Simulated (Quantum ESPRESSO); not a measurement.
## How volume moves the moments of CrCuO2

How does volume change the magnetic state of CrCuO2?

Program: Quantum ESPRESSO 7.5. Level of theory: PBE with U = 3.5 eV on Cr d and U = 6 eV on Cu d (ortho-atomic projectors); plane waves with GBRV 1.5 PBE potentials, no spin-orbit coupling. Results are calculated unless marked as measured.

## (1) The starting structure

Symmetry: R-3m, No. 166, trigonal system. The conventional cell has a = 2.973 Å, b = 2.973 Å, c = 17.100 Å, α = 90.00°, β = 90.00°, γ = 120.00°. Cr has 6 O at 1.99 Å nearest. Cu has 2 O at 1.85 Å nearest. O has 1 Cu at 1.85 Å and 3 Cr at 1.99 Å nearest. Farther neighbours and most contacts between anions are not listed.

The cell comes from the Crystallography Open Database.

## (2) Volume 0.92, ferro ++

All lengths scale alike; the factor is that of the volume. Atoms keep their fractional places. Seeded atoms are those given a starting moment.

pw.in

```
&CONTROL
  calculation = 'scf'
  prefix = 'pwscf'
  outdir = './tmp'
  pseudo_dir = './pseudo'
  disk_io = 'nowf'
  tprnfor = .true.
  tstress = .true.
/
&SYSTEM
  ibrav = 0
  celldm(1) = 8
  nat = 4
  ntyp = 3
  ecutwfc = 40
  ecutrho = 280
  nbnd = 33
  occupations = 'smearing'
  smearing = 'fd'
  degauss = 0.00367493
  nspin = 2
  starting_magnetization(1) = 0.2143
  starting_magnetization(2) = 0.0526
  starting_magnetization(3) = 0
/
&ELECTRONS
  conv_thr = 8d-09
  electron_maxstep = 150
  mixing_beta = 0.3
/
ATOMIC_SPECIES
Cr     51.9961 cr_pbe_v1.5.uspp.F.UPF
Cu     63.5460 cu_pbe_v1.2.uspp.F.UPF
O      15.9990 o_pbe_v1.2.uspp.F.UPF
CELL_PARAMETERS alat
   0.3415556684387    0.1971972571144    1.3095226408158
  -0.3415556684387    0.1971972571144    1.3095226408158
   0.0000000000000   -0.3943945142311    1.3095226408158
ATOMIC_POSITIONS crystal
Cr      0.5000000000    0.5000000000    0.5000000000
Cu      0.0000000000    0.0000000000    0.0000000000
O       0.1079200000    0.1079200000    0.1079200000
O       0.8920800000    0.8920800000    0.8920800000
K_POINTS automatic
8 8 8 0 0 0
HUBBARD {ortho-atomic}
U Cr-3d 3.5000
U Cu-3d 6.0000
```

On the command line:

```console
$ OMP_NUM_THREADS=1 mpirun -n 2 pw.x -nk 2 -in pw.in > pw.out
```

Then come: volume 0.92, ferri +-; volume 0.92, no spin polarisation; volume 1.08, ferro ++; an input with a fault; the series.

**Question.** What will these runs give for the moment, parallel start?

The moment of the parallel start goes from 2.42 μB at 0.92 to 2.58 μB at 1.08. The net moment of the cell goes from 3 to 3 μB. The radius of the spheres follows the nearest distance, so part of the change of the site moments is the spheres'. Some or all runs of the second start lost their moments or typed signs, and their energies are those of the state reached.

```
moment, parallel start       : 2.42 to 2.58 μB
states met from these starts : ferromagnetic
```

The largest moment of the start ferri +- lies between 2.42 and 2.58 μB.

Measured cost of this study's runs, whether or not they are used above (Quantum ESPRESSO's pw.x, CrCuO2, 4 atoms, k-mesh 8×8×8, cutoff 544.2 eV), all on 2 MPI ranks of Intel Xeon 6975P-C (Granite Rapids), shared host:

| run | level | runs | wall time |
| --- | --- | --- | --- |
| SCF | PBE+U, spin-polarised | 10 | 90 s to 1.8 min each |
| SCF | PBE+U | 5 | 49 to 62 s each |
| SCF (ended with an error) | PBE+U, spin-polarised | 1 | 0.8 s |

[Logs and program files are shortened in this print: banners, set-up blocks, solver, clock and traceback lines can be left out without a mark of their own.]

[Logs are printed without paths, hosts, clocks, repeated set-up lines and the standing remarks that a program may print on its own settings, such as how far it seeks lower states.]

[Hosts, paths, dates, database ids (printed as entryN), source tags and the programs' standing remarks are cut or masked in the printed files.]

[Where a cell is said to come from a database of computed structures, the database is the Materials Project.]
